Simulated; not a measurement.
**CdF2 (model structure): convergence and level of theory in optics**

Settings are changed, step by step, from a base run on CdF2 (model structure). The cell was made here by substitution or stacking, whether or not such a phase is known.

Calculated with an electronic-structure code; DFT, PBE, plane-wave PAW, default files, scalar-relativistic, independent-particle optical response without local fields.

## 1. The starting structure

The cell holds 3 atoms: 1 Cd and 2 F. Cell: a = 3.128 Å, b = 3.128 Å, c = 28.211 Å, α = 90.0°, β = 90.0°, γ = 90.0°. All Cl replaced by F in a single layer of CdCl2. Vacuum lies along c. The height across the vacuum is the one that the program set for its solve, not the one typed.

## 2. Relaxation

Spectra hang on bond lengths, so the cell is first brought to its minimum.

This step: DFT, PBE, plane-wave PAW, default files, scalar-relativistic, relaxation.

File input.yaml:

```yaml
crystal:
  lattice:
    - [3.12810118, 0.0, 0.0]
    - [0.0, 3.12810118, 0.0]
    - [0.0, 0.0, 18.87485745]
  atoms:
    - { symbol: Cd, position: [0.0, 0.0, 0.5] }
    - { symbol: F, position: [0.5, 0.0, 0.44157016] }
    - { symbol: F, position: [0.0, 0.5, 0.55842984] }
  periodic: [true, true, false]
kpoints:
  mp_grid: { grid: [7, 7, 1] }
scf:
  occupations: { method: fermi_dirac, width: 0.05 }
hamiltonian:
  xc: pbe
  pseudopotentials: { kind: paw }
output:
  forces: true
  stress: true
relax:
  f_tol: 0.02
  max_steps: 50
  cell: {}
```

Run with:

```sh
$ dft run input.yaml --threads 4 --pin off --max-ram 8192MiB --backend cpu --events-out ev --progress --plain --runs-dir out
```

Numbers of over 12 decimals in the logs are rounded to 6 here.

The program printed:

```text
[...]
--- Relaxed structure (13 steps of the walk, 13 accepted, 4 SCFs on fresh bases) ---
  F+E_penalty+E_count = -9871.50708523 eV   max|allowed force component| = 1.376e-3 eV/Å   (the final SCF, on the basis selected at the relaxed cell)
  cell:  # Å, volume = 420.7501 Å³
    - [3.861888, 0, 0]
    - [0, 3.861888, 0.0]
    - [0, 0.0, 28.211420]
  atoms:
    - { symbol: Cd, position: [0, 0, 0.334525] }
    - { symbol: F, position: [0.500000, 0, 0.301332] }
    - { symbol: F, position: [0, 0.500000, 0.367718] }
[key lines of the parts left out:]
SCF converged after 6 iterations
Free energy (F): -9871.507085 eV
Fermi energy:    -6.473573 eV
P = ½ c Tr σ = 0.0129 N/m
```

Run time: 16 s. Hardware: 4 threads of Intel Xeon Platinum 8559C (Emerald Rapids), shared host; peak memory 0.65 GiB.

With the open boundary the program solves in a cell lengthened to 28.2 Å along the normal; volumes below are of that cell.

Step by step:

```
step  energy less that of the first step (eV)  largest force component (eV/Å)  volume (Å³)
   1                                   0.0000                          4.5251       276.05
   2                                  -1.4026                          1.2588       303.74
   3                                  -1.6333                          0.3303       326.29
   4                                  -1.6527                          0.0777       342.06
   5                                  -1.6558                          0.0499       339.14
   6                                  -1.6564                          0.0001       338.69
  7*                                  -1.8131                          0.0069       338.69
   8                                  -1.8888                          0.0023       359.68
   9                                  -1.9148                          0.0601       391.02
  10                                  -1.9150                          0.0193       391.43
  11                                  -1.9149                          0.0002       391.59
 12*                                  -1.9861                          0.0001       391.59
  13                                  -1.9943                          0.0237       413.59
  14                                  -1.9924                          0.0004       417.28
 15*                                  -2.0088                          0.0003       417.28
  16                                  -2.0078                          0.0014       420.75
 17*                                  -2.0093                          0.0014       420.75
```

Relaxation steps marked * repeat the geometry before them on a plane-wave basis chosen anew for their cell, so energy and pressure can jump there.

Forces are held to the 8 operations that the run works with; a distortion that breaks them can't arise in this run.

```
cell as run  before  after   change
      a (Å)   3.128  3.862  +23.5 %
      b (Å)   3.128  3.862  +23.5 %
```

The atoms that moved most (Å, along periodic axes as changes of fractional coordinates times the final cell, across vacuum about the mean position):

```
atom     dx     dy      dz  length
  F3  0.000  0.000  -0.166   0.166
  F2  0.000  0.000   0.166   0.166
```

Final coordinates:

```
Cd F
1.0
     3.86189    0.00000    0.00000
     0.00000    3.86189    0.00000
     0.00000    0.00000   28.21142
Cd F
1 2
Direct
  0.00000 0.00000 0.33453
  0.50000 0.00000 0.30133
  0.00000 0.50000 0.36772
```

The relaxation ends with a largest force component of 0.0014 eV/Å.

## 3. Spectrum

With the density converged, the vertical transitions are summed over the zone.

This step: DFT, PBE, plane-wave PAW, default files, scalar-relativistic, independent-particle optical response without local fields.

File input.yaml:

```yaml
crystal:
  lattice:
    - [3.8618875884, 0.0, 0.0]
    - [0.0, 3.8618875884, 0.0]
    - [0.0, 0.0, 16.87]
  atoms:
    - { symbol: Cd, position: [0.0, 0.0, 0.5] }
    - { symbol: F, position: [0.5, 0.0, 0.4444920907] }
    - { symbol: F, position: [0.0, 0.5, 0.5555079093] }
kpoints:
  mp_grid: { grid: [6, 6, 1] }
scf:
  occupations: { method: fixed }
hamiltonian:
  xc: pbe
  pseudopotentials: { kind: paw }
output:
  optics:
    e_range: [0, 15]
    de: 0.05
    sigma: 0.2
    nscf_kmesh: { grid: [16, 16, 1] }
    bands: { spectra_wanted_up_to: 15 }
```

The program printed:

```text
[...]
Crystal: 3 atoms, lattice volume = 251.602 Å³
Basis set: ecut = 420 eV, 4961 PW (Γ)
Bands: 21, of which v1, the nominal top of the filled ones, is band 17 counted from 1 (16 counted from 0)
[...]
k-points: 10 of 36
[...]
SCF 1 converged in 9 iterations: F = -9871.507321 eV  dr2 = 3.02e-12
[...]
SCF converged after 9 iterations
Free energy (F): -9871.507321 eV
[...]
Fermi energy:    -6.127731 eV
[...]
(head of the table of spectra)
# eps_inf(xx yy zz) = 1.347626 1.347626 1.285933
# eps_inf_bands = all
# eps_inf_summed_bands(xx yy zz) = 1.278939 1.278939 1.218972
# eps_inf_completed(xx yy zz) = 1.347626 1.347626 1.285933
# k_sum = mesh_cells
# eps2_relative_error = 0.0069
# eps_inf_relative_error = 0.0053
# f_sum_n_eff(xx yy zz) = 6.733029 6.733029 6.770710 of n_electrons = 34.000000
# f_sum_n_eff_momentum_only(xx yy zz) = 5.001498 5.001498 4.899501
# n_bands = 50
# n_bands_set_by = photon_energy
# valid_up_to_ev = 20.186346
# evaluated_top_ev = 121.950000
# all_electron_strengths = true
# band_completion = completed
# lanczos_steps = 9
# wanted_up_to_ev = 15.000000
# change_inside_cells = 0.0005 (estimated)
```

Wall time 16 s (4 threads); peak memory 1.1 GiB.

Read-outs, printed or worked out from the files:

* static polarisability along x: 0.4667 Å
* onset (0.5 % absorbance, or the direct gap if higher): 3.985 eV
* strongest absorbance peak: 13.88 eV
* peak absorbance: 4.008 %
* least direct gap on the mesh: 3.952 eV
* bands summed: 50
* spectra valid up to: 20.19 eV
* program's estimate of the k-sum error in Im epsilon: 0.69 %
* electrons in the f-sum: 6.733

Absorbance of the free sheet, E ∥ x or y against photon energy; read off at these points:

```
photon energy (eV)  absorbance of the free sheet, E ∥ x or y (%)
              3.50                                        2.0e-4
              4.00                                         0.554
              4.50                                          1.29
              5.00                                          1.19
              5.50                                          1.30
              6.00                                          1.35
              6.50                                          1.54
              6.75                                          1.77
              7.00                                          1.47
              7.50                                          1.26
              8.00                                         0.904
              8.50                                          1.63
              9.00                                          1.81
              9.50                                          2.72
              9.90                                          3.26
             10.00                                          3.20
             10.50                                          2.88
             11.00                                          2.97
             11.50                                          2.37
             12.00                                          2.24
             12.50                                          2.65
             13.00                                          3.03
             13.50                                          3.14
             13.90                                          4.00
             14.00                                          3.86
             14.50                                          2.60
             15.00                                          2.45
```

## 4. Sum at the mesh points, 15×15×1

How good is the plain sum over mesh points?

Edit input.yaml of step 3 so:

```diff
@@ -21,3 +21,4 @@
     sigma: 0.2
-    nscf_kmesh: { grid: [16, 16, 1] }
+    nscf_kmesh: { grid: [15, 15, 1] }
+    kdotp_interpolation: "off"
     bands: { spectra_wanted_up_to: 15 }
```

The program printed:

```text
[...]
Crystal: 3 atoms, lattice volume = 251.602 Å³
Basis set: ecut = 420 eV, 4961 PW (Γ)
Bands: 21, of which v1, the nominal top of the filled ones, is band 17 counted from 1 (16 counted from 0)
[...]
k-points: 10 of 36
[...]
SCF 1 converged in 9 iterations: F = -9871.507321 eV  dr2 = 3.02e-12
[...]
SCF converged after 9 iterations
Free energy (F): -9871.507321 eV
[...]
Fermi energy:    -6.127731 eV
[...]
(head of the table of spectra)
# eps_inf(xx yy zz) = 1.347645 1.347645 1.285927
# eps_inf_bands = all
# eps_inf_summed_bands(xx yy zz) = 1.278980 1.278980 1.218956
# eps_inf_completed(xx yy zz) = 1.347645 1.347645 1.285927
# k_sum = mesh_points (output.optics.kdotp_interpolation: off)
# eps_inf_relative_error = 0.0021
# f_sum_n_eff(xx yy zz) = 6.736970 6.736970 6.770234 of n_electrons = 34.000000
# f_sum_n_eff_momentum_only(xx yy zz) = 5.003664 5.003664 4.898630
# n_bands = 50
# n_bands_set_by = photon_energy
# valid_up_to_ev = 20.230093
# evaluated_top_ev = 121.700000
# all_electron_strengths = true
# band_completion = completed
# lanczos_steps = 9
# wanted_up_to_ev = 15.000000
```

It took 9.4 s on 4 threads; peak memory 0.82 GiB.

Read-outs, printed or worked out from the files:

- spectra valid up to: 20.23 eV
- electrons in the f-sum: 6.737

The sum runs over mesh points 0.11 Å⁻¹ apart with no interpolation, so peaks are partly noise of the mesh and static values carry its error.

The runs together. Table of absorbance of the free sheet by photon energy; read off at these points:

```
photon energy (eV)  base run (%)  sum at the mesh points, 15×15×1 (%)
              3.50        2.0e-4                               1.9e-4
              4.00         0.554                                0.546
              4.50          1.29                                 1.30
              5.00          1.19                                 1.19
              5.50          1.30                                 1.30
              6.00          1.35                                 1.29
              6.50          1.54                                 1.55
              6.75          1.77                                 1.76
              7.00          1.47                                 1.47
              7.50          1.26                                 1.31
              8.00         0.904                                0.912
              8.50          1.63                                 1.61
              9.00          1.81                                 1.80
              9.50          2.72                                 2.69
              9.90          3.26                                 3.28
             10.00          3.20                                 3.17
             10.50          2.88                                 2.86
             11.00          2.97                                 2.97
             11.50          2.37                                 2.35
             12.00          2.24                                 2.16
             12.50          2.65                                 2.74
             13.00          3.03                                 3.07
             13.50          3.14                                 3.21
             13.90          4.00                                 4.05
             14.00          3.86                                 3.98
             14.50          2.60                                 2.59
             15.00          2.45                                 2.37
```

The static polarisability stays at 0.467 Å and the least direct gap stays at 3.95 eV, in 60 % of the base run's time.

## 5. Norm-conserving files

Against step 3, at the same geometry, the potentials and the cutoff change.

Another family of potentials for the same physics.

This step: DFT, PBE, plane waves, norm-conserving files, scalar-relativistic, independent-particle optical response without local fields.

input.yaml, the sections that differ from step 4:

```yaml
hamiltonian:
  xc: pbe
  pseudopotentials: { kind: nc }
output:
  optics:
    e_range: [0, 15]
    de: 0.05
    sigma: 0.2
    nscf_kmesh: { grid: [16, 16, 1] }
    bands: { spectra_wanted_up_to: 15 }
# crystal, kpoints, scf: as in step 4
```

The cutoff isn't typed and follows the default for these files.

The program printed:

```text
[...]
Crystal: 3 atoms, lattice volume = 251.602 Å³
Basis set: ecut = 1320 eV, 27471 PW (Γ)
Bands: 21, of which v1, the nominal top of the filled ones, is band 17 counted from 1 (16 counted from 0)
[...]
k-points: 10 of 36
[...]
SCF 1 converged in 8 iterations: F = -6134.718673 eV  dr2 = 6.31e-9
[...]
SCF converged after 8 iterations
Free energy (F): -6134.718673 eV
[...]
Fermi energy:    -6.119907 eV
[...]
(head of the table of spectra)
# eps_inf(xx yy zz) = 1.347209 1.347209 1.285850
# eps_inf_bands = all
# eps_inf_summed_bands(xx yy zz) = 1.279614 1.279614 1.220013
# eps_inf_completed(xx yy zz) = 1.347209 1.347209 1.285850
# k_sum = mesh_cells
# eps2_relative_error = 0.0068
# eps_inf_relative_error = 0.0053
# f_sum_n_eff(xx yy zz) = 6.857385 6.857385 6.899518 of n_electrons = 34.000000
# f_sum_n_eff_momentum_only(xx yy zz) = 8.564788 8.564788 8.572734
# n_bands = 51
# n_bands_set_by = photon_energy
# valid_up_to_ev = 20.618367
# evaluated_top_ev = 122.300000
# band_completion = completed
# lanczos_steps = 16
# wanted_up_to_ev = 15.000000
# change_inside_cells = 0.0004 (estimated)
```

Elapsed: 90 s, on 4 threads; peak memory 3.6 GiB.

Numbers from this step:

- static polarisability along x: 0.4661 Å
- onset (0.5 % absorbance, or the direct gap if higher): 3.975 eV
- peak absorbance: 4.014 %
- least direct gap on the mesh: 3.942 eV
- bands summed: 51
- spectra valid up to: 20.62 eV
- program's estimate of the k-sum error in Im epsilon: 0.68 %
- electrons in the f-sum: 6.857

The runs together. The absorbance of the free sheet by photon energy; read off at these points:

```
photon energy (eV)  base run (%)  norm-conserving files (%)
              3.50        2.0e-4                     2.5e-4
              4.00         0.554                      0.591
              4.50          1.29                       1.27
              5.00          1.19                       1.18
              5.50          1.30                       1.30
              6.00          1.35                       1.34
              6.50          1.54                       1.54
              6.75          1.77                       1.76
              7.00          1.47                       1.47
              7.50          1.26                       1.24
              8.00         0.904                      0.896
              8.50          1.63                       1.62
              9.00          1.81                       1.80
              9.50          2.72                       2.70
              9.90          3.26                       3.26
             10.00          3.20                       3.19
             10.50          2.88                       2.86
             11.00          2.97                       2.96
             11.50          2.37                       2.37
             12.00          2.24                       2.23
             12.50          2.65                       2.63
             13.00          3.03                       3.04
             13.50          3.14                       3.11
             13.90          4.00                       4.01
             14.00          3.86                       3.88
             14.50          2.60                       2.58
             15.00          2.45                       2.45
```

The static polarisability hardly moves (0.4667 to 0.4661 Å), the least direct gap goes from 3.95 to 3.94 eV, the onset goes from 3.98 to 3.97 eV and the strongest peak stays at 13.9 eV, at 5.7 times the base run's time.

## 6. Cost and result

Times are for 4 threads of Intel Xeon Platinum 8559C (Emerald Rapids), shared host. Results by setting:

```
no.                                                run  static polarisability along x (Å)  least direct gap on the mesh (eV)   time  memory (GiB)
  1                                           spectrum                             0.4667                              3.952   16 s           1.1
  2  sum at the mesh points, 15×15×1 (k not converged)                             0.4667                              3.952  9.4 s          0.82
  3                              norm-conserving files                             0.4661                              3.942   90 s           3.6
```

## 7. Outcome

```yaml
static_polarisability_along_x: 0.467 Å
onset_0p5_absorbance_or_the_direct_gap_if_higher: 3.98 eV
strongest_absorbance_peak: 13.9 eV
peak_absorbance: 4.01 %
```

**Reading.** The static polarisability changes by under 1 % in “norm-conserving files” and “sum at the mesh points, 15×15×1”. In the base run the highest peak of the absorbance is 4.0 % of normally incident light, at 13.88 eV (E ∥ x, up to 15 eV). Excitons and phonon-assisted transitions are missing, and so are local fields; PBE gaps are as a rule too small, which pulls the onset down and the polarisability up. In the base run ε includes the program's bounded estimate of what the bands above those summed add. In the base run the cell is 16.9 Å high, and the in-plane polarisability is (ε − 1) times that height over 4π; a run in another cell uses its own height.

[Logs are printed without paths, hosts, clocks, repeated set-up lines and the standing remarks that a program may print on its own settings, such as how far it seeks lower states.]

[Hosts, paths, dates, database ids (printed as entryN), source tags and the programs' standing remarks are cut or masked in the printed files.]
